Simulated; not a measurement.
# I_N (+2) in a 72-atom cell of GaN (P6_3mc)

Aim: the structure, spin and electronic states of I_N in GaN (P6_3mc) with charge +2. The model is a cell of 72 host atoms with 1 N taken out and 1 I put in.

Calculated with an electronic-structure code; plane-wave PAW DFT, r2SCAN; relaxation and single points of a defect supercell at fixed charge in a uniform background.

## Step 1: The starting structure

The cell holds 72 atoms: 36 Ga, 35 N and 1 I. Cell: a = 9.550 Å, b = 9.550 Å, c = 10.368 Å, α = 90.0°, β = 90.0°, γ = 120.0°. It derives from GaN (space group P6_3mc). Nearest the centre at fractional (0.556, 0.444, 0.438): I35 at 0.00 Å, Ga26 at 1.95 Å, Ga58 at 1.95 Å, Ga34 at 1.95 Å, Ga33 at 1.95 Å, N28 at 3.18 Å, N32 at 3.18 Å, N60 at 3.18 Å. The cell carries charge +2.

Coordinates:

```xyz
72
Lattice="9.5498 0.0000 0.0000 -4.7749 8.2704 0.0000 0.0000 0.0000 10.3677" Properties=species:S:1:pos:R:3 pbc="T T T"
Ga    1.5916    0.9189    2.5873
Ga    0.0000    1.8379    5.1792
N     1.5916    0.9189    4.5405
N     0.0000    1.8379    1.9486
Ga    1.5916    0.9189    7.7711
Ga    0.0000    1.8379   10.3630
N     1.5916    0.9189    9.7243
N     0.0000    1.8379    7.1324
Ga    0.0000    3.6757    2.5873
Ga   -1.5916    4.5947    5.1792
N     0.0000    3.6757    4.5405
N    -1.5916    4.5947    1.9486
Ga    0.0000    3.6757    7.7711
Ga   -1.5916    4.5947   10.3630
N     0.0000    3.6757    9.7243
N    -1.5916    4.5947    7.1324
Ga   -1.5916    6.4325    2.5873
Ga   -3.1833    7.3515    5.1792
N    -1.5916    6.4325    4.5405
N    -3.1833    7.3515    1.9486
Ga   -1.5916    6.4325    7.7711
Ga   -3.1833    7.3515   10.3630
N    -1.5916    6.4325    9.7243
N    -3.1833    7.3515    7.1324
Ga    4.7749    0.9189    2.5873
Ga    3.1833    1.8379    5.1792
N     4.7749    0.9189    4.5405
N     3.1833    1.8379    1.9486
Ga    4.7749    0.9189    7.7711
Ga    3.1833    1.8379   10.3630
N     4.7749    0.9189    9.7243
N     3.1833    1.8379    7.1324
Ga    3.1833    3.6757    2.5873
Ga    1.5916    4.5947    5.1792
I     3.1833    3.6757    4.5405
N     1.5916    4.5947    1.9486
Ga    3.1833    3.6757    7.7711
Ga    1.5916    4.5947   10.3630
N     3.1833    3.6757    9.7243
N     1.5916    4.5947    7.1324
Ga    1.5916    6.4325    2.5873
Ga    0.0000    7.3515    5.1792
N     1.5916    6.4325    4.5405
N     0.0000    7.3515    1.9486
Ga    1.5916    6.4325    7.7711
Ga    0.0000    7.3515   10.3630
N     1.5916    6.4325    9.7243
N     0.0000    7.3515    7.1324
Ga    7.9582    0.9189    2.5873
Ga    6.3665    1.8379    5.1792
N     7.9582    0.9189    4.5405
N     6.3665    1.8379    1.9486
Ga    7.9582    0.9189    7.7711
Ga    6.3665    1.8379   10.3630
N     7.9582    0.9189    9.7243
N     6.3665    1.8379    7.1324
Ga    6.3665    3.6757    2.5873
Ga    4.7749    4.5947    5.1792
N     6.3665    3.6757    4.5405
N     4.7749    4.5947    1.9486
Ga    6.3665    3.6757    7.7711
Ga    4.7749    4.5947   10.3630
N     6.3665    3.6757    9.7243
N     4.7749    4.5947    7.1324
Ga    4.7749    6.4325    2.5873
Ga    3.1833    7.3515    5.1792
N     4.7749    6.4325    4.5405
N     3.1833    7.3515    1.9486
Ga    4.7749    6.4325    7.7711
Ga    3.1833    7.3515   10.3630
N     4.7749    6.4325    9.7243
N     3.1833    7.3515    7.1324
```

The host's dielectric constants go in as inputs: (5.83, 5.83, 6.02) for the electrons alone, (10.10, 10.10, 11.19) with the ions, computed on the host (DFPT, PBEsol, on the r2SCAN cell), and a cell off the functional's own equilibrium shifts the ionic part.

The cell's shortest repeat is 9.5 Å.

## Step 2: Geometry, r2SCAN

Each atom starts 0.05 Å or so off its site in a random direction: a symmetric start keeps its symmetry, and would miss off-centre moves and Jahn–Teller distortions. Forces are taken at one point at (¼, ¼, ¼). The cell holds 2 electrons fewer than the neutral one, with a uniform background that keeps it neutral on the whole.

File qp2.relax/input.yaml:

```yaml
crystal:
  lattice:
    - [9.54981763, 0.0, 0.0]
    - [-4.77490882, 8.27038467, 0.0]
    - [0.0, 0.0, 10.36766323]
  atoms:
    - { symbol: Ga, position: [0.22222222, 0.11111111, 0.24955312] }
    - { symbol: Ga, position: [0.11111111, 0.22222222, 0.49955312] }
    - { symbol: "N", position: [0.22222222, 0.11111111, 0.43794688] }
    - { symbol: "N", position: [0.11111111, 0.22222222, 0.18794688] }
    - { symbol: Ga, position: [0.22222222, 0.11111111, 0.74955312] }
    - { symbol: Ga, position: [0.11111111, 0.22222222, 0.99955312] }
    - { symbol: "N", position: [0.22222222, 0.11111111, 0.93794688] }
    - { symbol: "N", position: [0.11111111, 0.22222222, 0.68794688] }
    - { symbol: Ga, position: [0.22222222, 0.44444444, 0.24955312] }
    - { symbol: Ga, position: [0.11111111, 0.55555556, 0.49955312] }
    - { symbol: "N", position: [0.22222222, 0.44444444, 0.43794688] }
    - { symbol: "N", position: [0.11111111, 0.55555556, 0.18794688] }
    - { symbol: Ga, position: [0.22222222, 0.44444444, 0.74955312] }
    - { symbol: Ga, position: [0.11111111, 0.55555556, 0.99955312] }
    - { symbol: "N", position: [0.22222222, 0.44444444, 0.93794688] }
    - { symbol: "N", position: [0.11111111, 0.55555556, 0.68794688] }
    - { symbol: Ga, position: [0.22222222, 0.77777778, 0.24955312] }
    - { symbol: Ga, position: [0.11111111, 0.88888889, 0.49955312] }
    - { symbol: "N", position: [0.22222222, 0.77777778, 0.43794688] }
    - { symbol: "N", position: [0.11111111, 0.88888889, 0.18794688] }
    - { symbol: Ga, position: [0.22222222, 0.77777778, 0.74955312] }
    - { symbol: Ga, position: [0.11111111, 0.88888889, 0.99955312] }
    - { symbol: "N", position: [0.22222222, 0.77777778, 0.93794688] }
    - { symbol: "N", position: [0.11111111, 0.88888889, 0.68794688] }
    - { symbol: Ga, position: [0.55555556, 0.11111111, 0.24955312] }
    - { symbol: Ga, position: [0.44444444, 0.22222222, 0.49955312] }
    - { symbol: "N", position: [0.55555556, 0.11111111, 0.43794688] }
    - { symbol: "N", position: [0.44444444, 0.22222222, 0.18794688] }
    - { symbol: Ga, position: [0.55555556, 0.11111111, 0.74955312] }
    - { symbol: Ga, position: [0.44444444, 0.22222222, 0.99955312] }
    - { symbol: "N", position: [0.55555556, 0.11111111, 0.93794688] }
    - { symbol: "N", position: [0.44444444, 0.22222222, 0.68794688] }
    - { symbol: Ga, position: [0.55555556, 0.44444444, 0.24955312] }
    - { symbol: Ga, position: [0.44444444, 0.55555556, 0.49955312] }
    - { symbol: I, position: [0.55555556, 0.44444444, 0.43794688] }
    - { symbol: "N", position: [0.44444444, 0.55555556, 0.18794688] }
    - { symbol: Ga, position: [0.55555556, 0.44444444, 0.74955312] }
    - { symbol: Ga, position: [0.44444444, 0.55555556, 0.99955312] }
    - { symbol: "N", position: [0.55555556, 0.44444444, 0.93794688] }
    - { symbol: "N", position: [0.44444444, 0.55555556, 0.68794688] }
    - { symbol: Ga, position: [0.55555556, 0.77777778, 0.24955312] }
    - { symbol: Ga, position: [0.44444444, 0.88888889, 0.49955312] }
    - { symbol: "N", position: [0.55555556, 0.77777778, 0.43794688] }
    - { symbol: "N", position: [0.44444444, 0.88888889, 0.18794688] }
    - { symbol: Ga, position: [0.55555556, 0.77777778, 0.74955312] }
    - { symbol: Ga, position: [0.44444444, 0.88888889, 0.99955312] }
    - { symbol: "N", position: [0.55555556, 0.77777778, 0.93794688] }
    - { symbol: "N", position: [0.44444444, 0.88888889, 0.68794688] }
    - { symbol: Ga, position: [0.88888889, 0.11111111, 0.24955312] }
    - { symbol: Ga, position: [0.77777778, 0.22222222, 0.49955312] }
    - { symbol: "N", position: [0.88888889, 0.11111111, 0.43794688] }
    - { symbol: "N", position: [0.77777778, 0.22222222, 0.18794688] }
    - { symbol: Ga, position: [0.88888889, 0.11111111, 0.74955312] }
    - { symbol: Ga, position: [0.77777778, 0.22222222, 0.99955312] }
    - { symbol: "N", position: [0.88888889, 0.11111111, 0.93794688] }
    - { symbol: "N", position: [0.77777778, 0.22222222, 0.68794688] }
    - { symbol: Ga, position: [0.88888889, 0.44444444, 0.24955312] }
    - { symbol: Ga, position: [0.77777778, 0.55555556, 0.49955312] }
    - { symbol: "N", position: [0.88888889, 0.44444444, 0.43794688] }
    - { symbol: "N", position: [0.77777778, 0.55555556, 0.18794688] }
    - { symbol: Ga, position: [0.88888889, 0.44444444, 0.74955312] }
    - { symbol: Ga, position: [0.77777778, 0.55555556, 0.99955312] }
    - { symbol: "N", position: [0.88888889, 0.44444444, 0.93794688] }
    - { symbol: "N", position: [0.77777778, 0.55555556, 0.68794688] }
    - { symbol: Ga, position: [0.88888889, 0.77777778, 0.24955312] }
    - { symbol: Ga, position: [0.77777778, 0.88888889, 0.49955312] }
    - { symbol: "N", position: [0.88888889, 0.77777778, 0.43794688] }
    - { symbol: "N", position: [0.77777778, 0.88888889, 0.18794688] }
    - { symbol: Ga, position: [0.88888889, 0.77777778, 0.74955312] }
    - { symbol: Ga, position: [0.77777778, 0.88888889, 0.99955312] }
    - { symbol: "N", position: [0.88888889, 0.77777778, 0.93794688] }
    - { symbol: "N", position: [0.77777778, 0.88888889, 0.68794688] }
  host:
    repeats: [3, 3, 2]
    atoms:
      - { symbol: Ga, position: [0.66666667, 0.33333333, 0.49910624] }
      - { symbol: Ga, position: [0.33333333, 0.66666667, 0.99910624] }
      - { symbol: "N", position: [0.66666667, 0.33333333, 0.87589376] }
      - { symbol: "N", position: [0.33333333, 0.66666667, 0.37589376] }
total_charge: 2
basis:
  ecutwfc: 500
  xc_grid: 2
hamiltonian:
  xc: r2scan
  pseudopotentials: { kind: paw, paw: { folder: soft_1 } }
kpoints:
  mp_grid: { grid: [1, 1, 1], shift: [0.25, 0.25, 0.25] }
scf:
  occupations: { method: fixed }
  max_iter: 60
output:
  forces: true
  charged_corrections:
    epsilon: [5.83, 5.83, 6.02]
    static_epsilon: [10.1, 10.1, 11.19]
    defect_position: [0.555556, 0.444444, 0.437947]
relax:
  f_tol: 0.02
  max_steps: 80
  random_displacement: { amplitude: 0.05, seed: 5103 }
checkpoint:
  write: "../qp2.relax.run"
  compress: false
  write_wavefunctions: true
  write_every: 100000
```

On the command line:

```
$ dft run input.yaml --threads 4 --pin off --max-ram 15073MiB --backend cpu --events-out ev --progress --plain --runs-dir out
```

Numbers of over 12 decimals in the logs are rounded to 6 here.

Output:

```text
[... repeated set-up lines and file paths are left out, and long positions are rounded to six places ...]
Engine: dft, aarch64-unknown-linux-gnu
Pseudopotentials: kind: paw
Pseudopotential: Ga, paw, valence charge 13, recommended cutoff 500 eV (meta_gga), soft_1/Ga.paw
Pseudopotential: N, paw, valence charge 5, recommended cutoff 500 eV (meta_gga), soft_1/N.paw
Pseudopotential: I, paw, valence charge 17, recommended cutoff 500 eV (meta_gga), soft_1/I.paw
Functional definition: r2SCAN
  parameter k0 = 0.174
  parameter k1 = 0.065
  parameter a1 = 4.9479
  exchange = r2scan_x(k0 = k0, k1 = k1, a1 = a1)
  correlation = r2scan_c
Crystal: 72 atoms, lattice volume = 818.845 Å³
Basis set: ecut = 500 eV, 20899 PW (Γ), exchange–correlation on 144×144×160 points (8 copies of the dense FFT grid, shifted against one another)
Bands: 401, of which v1, the nominal top of the filled ones, is band 329 counted from 1 (328 counted from 0)
Symmetry: 1 space group operations
k-points: 1
Non-local potential: Ga, projectors of the file, l = 0: 2, l = 1: 2, l = 2: 3, l = 3: 1
Non-local potential: N, projectors of the file, l = 0: 2, l = 1: 2, l = 2: 1
Non-local potential: I, projectors of the file, l = 0: 2, l = 1: 2, l = 2: 2, l = 3: 1
PAW form: soft (Blöchl's): semilocal exchange-correlation on the pseudo side does not see the compensation charge
PAW frozen core: Ga, regenerated for the run's functional (the file was generated under x = pbe(κ = 0.804, μ = 0.219515), c = pbe(β = 0.066725))
PAW frozen core: N, regenerated for the run's functional (the file was generated under x = pbe(κ = 0.804, μ = 0.219515), c = pbe(β = 0.066725))
PAW frozen core: I, regenerated for the run's functional (the file was generated under x = pbe(κ = 0.804, μ = 0.219515), c = pbe(β = 0.066725))
PAW one-centre angular grid: Ga, 590 points (default); XC on 160 Gauss nodes
PAW one-centre angular grid: N, 302 points (default); XC on 160 Gauss nodes
PAW one-centre angular grid: I, 590 points (default); XC on 160 Gauss nodes
Initial density: superposition of atomic densities (chi_scale 0.1, normalization cell, long waves kept (reshape's long-wave potential 0.04 eV rms))
Initial wavefunctions: pseudopotential atomic-orbital guess
Functional: x = r2scan, c = r2scan; τ floored in thin density (d = 2e-4 eV/Å³)
SCF iter   1: F=—  HF=-157516.944256 eV  |F-HF|=—  |Δ(HF+E_count)|=         —  Δρ=1.26e-1  dr2=1.08e2  dr2_τ=1.03e1  ethr=3.10e-3  ⟨swp⟩=5.0  Hψ=1383  notcnv=0  defer=68
preconditioner: auto → Resta (q_TF=auto, 2.631 Å⁻¹)  ε∞=4.3  [insulator: Δε(μ)=4.587 eV  Ē_g=18.235 eV  n_scr=236 (ndim 8)  ℏωp=33.0 eV  f_vac=0.000  ε∞_Penn≈4.3]
SCF iter   2: F=—  HF=-157492.406901 eV  |F-HF|=—  |Δ(HF+E_count)|=    2.45e1  Δρ=5.41e-2  dr2=1.51e1  dr2_τ=1.45e0  ethr=3.10e-3  ⟨swp⟩=5.0  Hψ=788  notcnv=0  defer=68
SCF iter   3: F=—  HF=-157492.549511 eV  |F-HF|=—  |Δ(HF+E_count)|=   1.43e-1  Δρ=1.87e-2  dr2=2.24e0  dr2_τ=1.44e-1  ethr=2.29e-3  ⟨swp⟩=4.0  Hψ=562  notcnv=0  defer=68
SCF iter   4: F=—  HF=-157492.384994 eV  |F-HF|=—  |Δ(HF+E_count)|=   1.65e-1  Δρ=4.36e-3  dr2=9.97e-2  dr2_τ=4.18e-3  ethr=3.41e-4  ⟨swp⟩=4.0  Hψ=667  notcnv=0  defer=70
SCF iter   5: F=—  HF=-157492.445408 eV  |F-HF|=—  |Δ(HF+E_count)|=   6.04e-2  Δρ=1.56e-3  dr2=2.00e-2  dr2_τ=1.99e-3  ethr=1.52e-5  ⟨swp⟩=4.0  Hψ=665  notcnv=0  defer=70
SCF iter   6: F=—  HF=-157492.437037 eV  |F-HF|=—  |Δ(HF+E_count)|=   8.37e-3  Δρ=4.75e-4  dr2=2.10e-3  dr2_τ=1.32e-4  ethr=3.04e-6  ⟨swp⟩=2.0  Hψ=661  notcnv=0  defer=70
SCF iter   7: F=—  HF=-157492.437417 eV  |F-HF|=—  |Δ(HF+E_count)|=   3.81e-4  Δρ=1.28e-4  dr2=1.08e-4  dr2_τ=9.79e-6  ethr=3.19e-7  ⟨swp⟩=3.0  Hψ=746  notcnv=0  defer=70
SCF iter   8: F=—  HF=-157492.437509 eV  |F-HF|=—  |Δ(HF+E_count)|=   9.20e-5  Δρ=5.67e-5  dr2=2.29e-5  dr2_τ=2.91e-6  ethr=1.65e-8  ⟨swp⟩=3.0  Hψ=660  notcnv=0  defer=70
SCF iter   9: F=-157492.437507 eV  HF=-157492.437510 eV  |F-HF|=3.52e-6  |Δ(HF+E_count)|=   7.00e-7  Δρ=2.25e-5  dr2=4.14e-6  dr2_τ=3.95e-7  ethr=1.52e-9  ⟨swp⟩=4.0  Hψ=1387  notcnv=0
SCF 1 converged in 9 iterations: F = -157492.437507 eV  dr2 = 4.14e-6
  greatest PAW one-centre occupation: 1.000 electrons in one spin orbital (limit 2), on the I atom at site 34 (counted from 0), in its partial waves of l = 2
relax step   1: F+E_penalty+E_count = -157492.43750652 eV  Δ(F+E_penalty+E_count) = +0.000e0 eV  max|allowed force component| = 2.360e1 eV/Å  Δτ_max = 0.0000 Å  (9 SCF iters, dr2 threshold 1.00e-5 eV, accepted)
[...]
relax step   2: F+E_penalty+E_count = -157504.31370948 eV  Δ(F+E_penalty+E_count) = -1.188e1 eV  max|allowed force component| = 1.060e1 eV/Å  Δτ_max = 0.1950 Å  (6 SCF iters, dr2 threshold 1.00e-4 eV, accepted)
relax step   3: F+E_penalty+E_count = -157510.22729004 eV  Δ(F+E_penalty+E_count) = -5.914e0 eV  max|allowed force component| = 4.154e0 eV/Å  Δτ_max = 0.1937 Å  (7 SCF iters, dr2 threshold 1.00e-4 eV, accepted)
relax step   4: F+E_penalty+E_count = -157511.82800883 eV  Δ(F+E_penalty+E_count) = -1.601e0 eV  max|allowed force component| = 1.323e0 eV/Å  Δτ_max = 0.1956 Å  (6 SCF iters, dr2 threshold 1.00e-4 eV, accepted)
relax step   5: F+E_penalty+E_count = -157512.01078112 eV  Δ(F+E_penalty+E_count) = -1.828e-1 eV  max|allowed force component| = 1.683e-1 eV/Å  Δτ_max = 0.1926 Å  (6 SCF iters, dr2 threshold 1.00e-4 eV, accepted)
relax step   6: F+E_penalty+E_count = -157512.00593951 eV  Δ(F+E_penalty+E_count) = +4.842e-3 eV  max|allowed force component| = 4.391e-1 eV/Å  Δτ_max = 0.0461 Å  (7 SCF iters, dr2 threshold 1.77e-6 eV, rejected (line search))
relax step   7: F+E_penalty+E_count = -157512.01620154 eV  Δ(F+E_penalty+E_count) = -5.420e-3 eV  max|allowed force component| = 7.875e-2 eV/Å  Δτ_max = 0.0146 Å  (8 SCF iters, accepted)
[...]
relax step   8: F+E_penalty+E_count = -157512.01738701 eV  Δ(F+E_penalty+E_count) = -1.185e-3 eV  max|allowed force component| = 6.761e-3 eV/Å  Δτ_max = 0.0055 Å  (6 SCF iters, accepted)
NSCF: frozen V_eff on 1 k-points
the band table was solved once a step of the walk had ended and its energy, with any forces and stress, was formed, with the checks that follow a solve (1516 applications of the Hamiltonian). They found nothing against the state; [...]
iter 1 solved again at ethr=6.30e-12 eV; its pass at ethr=3.10e-3 eV (dr2=4.14e-8 eV) is discarded
SCF iter   1: F=—  HF=-157512.017387 eV  |F-HF|=—  |Δ(HF+E_count)|=         —  Δρ=2.40e-6  dr2=4.12e-8  dr2_τ=4.92e-9  ethr=6.30e-12  ⟨swp⟩=1.0  Hψ=1116  notcnv=0
SCF iter   2: F=-157512.017387 eV  HF=-157512.017387 eV  |F-HF|=1.11e-8  |Δ(HF+E_count)|=   1.51e-8  Δρ=1.27e-6  dr2=1.12e-8  dr2_τ=7.07e-10  ethr=6.26e-12  ⟨swp⟩=4.0  Hψ=1068  notcnv=0
SCF 9 converged in 2 iterations: F = -157512.017387 eV  dr2 = 1.12e-8
NSCF: frozen V_eff on 1 k-points
the band table was solved once a step of the walk had ended and its energy, with any forces and stress, was formed, with the checks that follow a solve (1146 applications of the Hamiltonian). They found nothing against the state; [...]
SCF converged after 2 iterations
Free energy (F): -157512.017387 eV
Harris-Foulkes:  -157512.017387 eV  (|F-HF|=1.11e-8)
Internal energy: -157512.017387 eV  (E = F + TS)
E sigma→0 (E₀):  -157512.017387 eV
Fermi energy:    9.589793 eV
--- Per-component energies (eV) ---
  E_band       = -650.688311
  E_kinetic    = 8689.302201
  E_local      = -51916.619811  (includes V_loc(G=0)·N_el)
  E_nonlocal   = -1829.401890
  E_hartree    = 32893.077507
  E_xc         = -4206.590994
  E_vxc        = -5066.082773  (∫ρ·V_xc dr)
  E_paw        = -81762.835195  (= ΣΔE_a)
  E_vpaw       = -16589.364858  (= ΣTr[D̂ρ^β])
  E_aug_tail   = 0.000306  (compensation charges beyond the density's cutoff)
  E_vtau       = 275.323749  (kinetic-family band-sum trace: ∫τ·v_τ [+ j·A + Jᵃ·Aᵃ] dr)
  E_ewald      = -59354.477482
  E_core_change = -24.472030  (= ΣΔE_core)
  E_smearing   = -0.000000  (= −TS)
  E_closure    = -0.000000  (closes the sum)
  E_deformation_potential = 37.043561  (in the stress; not in F)
  Σ components = -157512.017387   (vs F -157512.017387, Δ=0.00e0)
--- Forces (eV/Å), atoms counted from 1 ---
  atom   1  Ga    -0.00007975    -0.00079029     0.00196544
  atom   2  Ga     0.00163315    -0.00025882    -0.00202254
  [... 23 atoms left out ...]
  atom  26  Ga    -0.00675424     0.00270878     0.00179739
  [... 1 atom left out ...]
  atom  28  N      0.00038267    -0.00075235     0.00045336
  [... 3 atoms left out ...]
  atom  32  N      0.00177235    -0.00049380    -0.00314607
  atom  33  Ga    -0.00012197     0.00402578     0.00242808
  atom  34  Ga    -0.00179784    -0.00505764     0.00246884
  atom  35  I     -0.00448890     0.00073524    -0.00036553
  atom  36  N     -0.00069181    -0.00067012     0.00567869
  [... 21 atoms left out ...]
  atom  58  Ga    -0.00333685    -0.00073155     0.00122337
  [... 1 atom left out ...]
  atom  60  N      0.00209091    -0.00023230     0.00489337
  [... 3 atoms left out ...]
  atom  64  N     -0.00021799    -0.00041408    -0.00192887
  [... 8 atoms left out ...]
  max |Σ_I F_I| component: 6.43e-4 eV/Å
--- Charged-cell corrections in eV (Makov–Payne, q = +2.000 e, ε = [10.100, 10.100, 11.190]) ---
  F (periodic)     = -157512.017387  (uncorrected; the corrections below are reported, never added to it)
  E_corr1          = +0.839508  (monopole, q²α_M/2ε̄L, of the cell on which ε is isotropic)
  F Makov-Payne    = -157511.177879  (F + E_corr1; no measured alignment; for a localised charge, not one spread in a band: unchecked)
  no potential alignment in this run, which stands beside a crystal: run the host's input off dft write-host-input, and read the two finished runs by dft place-levels (neither reads a slab, a wire or a sheet, whose cell leaves a vacuum)
--- Band table (eV) ---
  k-point 0: bands = ["-36.5394", "-36.5379", "-36.5280", "-36.5198", [... 393 left out ...] "19.0485", "19.0832", "19.2008", "19.2919"]
--- Relaxed structure (8 steps of the walk, 7 accepted, 0 SCFs on fresh bases) ---
  F+E_penalty+E_count = -157512.01738701 eV   max|allowed force component| = 6.761e-3 eV/Å
  atoms:
    - { symbol: Ga, position: [0.222373, 0.110220, 0.247913] }
    - { symbol: Ga, position: [0.109330, 0.221304, 0.501410] }
    [... 23 atoms left out ...]
    - { symbol: Ga, position: [0.417303, 0.168465, 0.519594] }
    [... 1 atom left out ...]
    - { symbol: N, position: [0.440673, 0.213943, 0.178290] }
    [... 3 atoms left out ...]
    - { symbol: N, position: [0.441982, 0.216595, 0.697993] }
    - { symbol: Ga, position: [0.555849, 0.443633, 0.179447] }
    - { symbol: Ga, position: [0.417909, 0.581780, 0.519605] }
    - { symbol: I, position: [0.555702, 0.443863, 0.425868] }
    - { symbol: N, position: [0.441135, 0.558505, 0.178491] }
    [... 21 atoms left out ...]
    - { symbol: Ga, position: [0.831120, 0.582335, 0.519580] }
    [... 1 atom left out ...]
    - { symbol: N, position: [0.785553, 0.558814, 0.178257] }
    [... 3 atoms left out ...]
    - { symbol: N, position: [0.782967, 0.557605, 0.697981] }
    [... 8 atoms left out ...]
```

Run time: 4.9 min. Hardware: 4 threads of Arm Neoverse V1, shared host; peak memory 2.9 GiB.

(Continued in part 2 of 2.)

[Logs are printed without paths, hosts, clocks, repeated set-up lines and the standing remarks that a program may print on its own settings, such as how far it seeks lower states.]

[Hosts, paths, dates, database ids (printed as entryN), source tags and the programs' standing remarks are cut or masked in the printed files.]

[A defect's name tells the site on which it was built; relaxed atoms can leave that site.]

[For some hosts the program warned that the k-mesh of the response run may be too coarse for force constants and the static dielectric constant; such warnings are not shown here.]
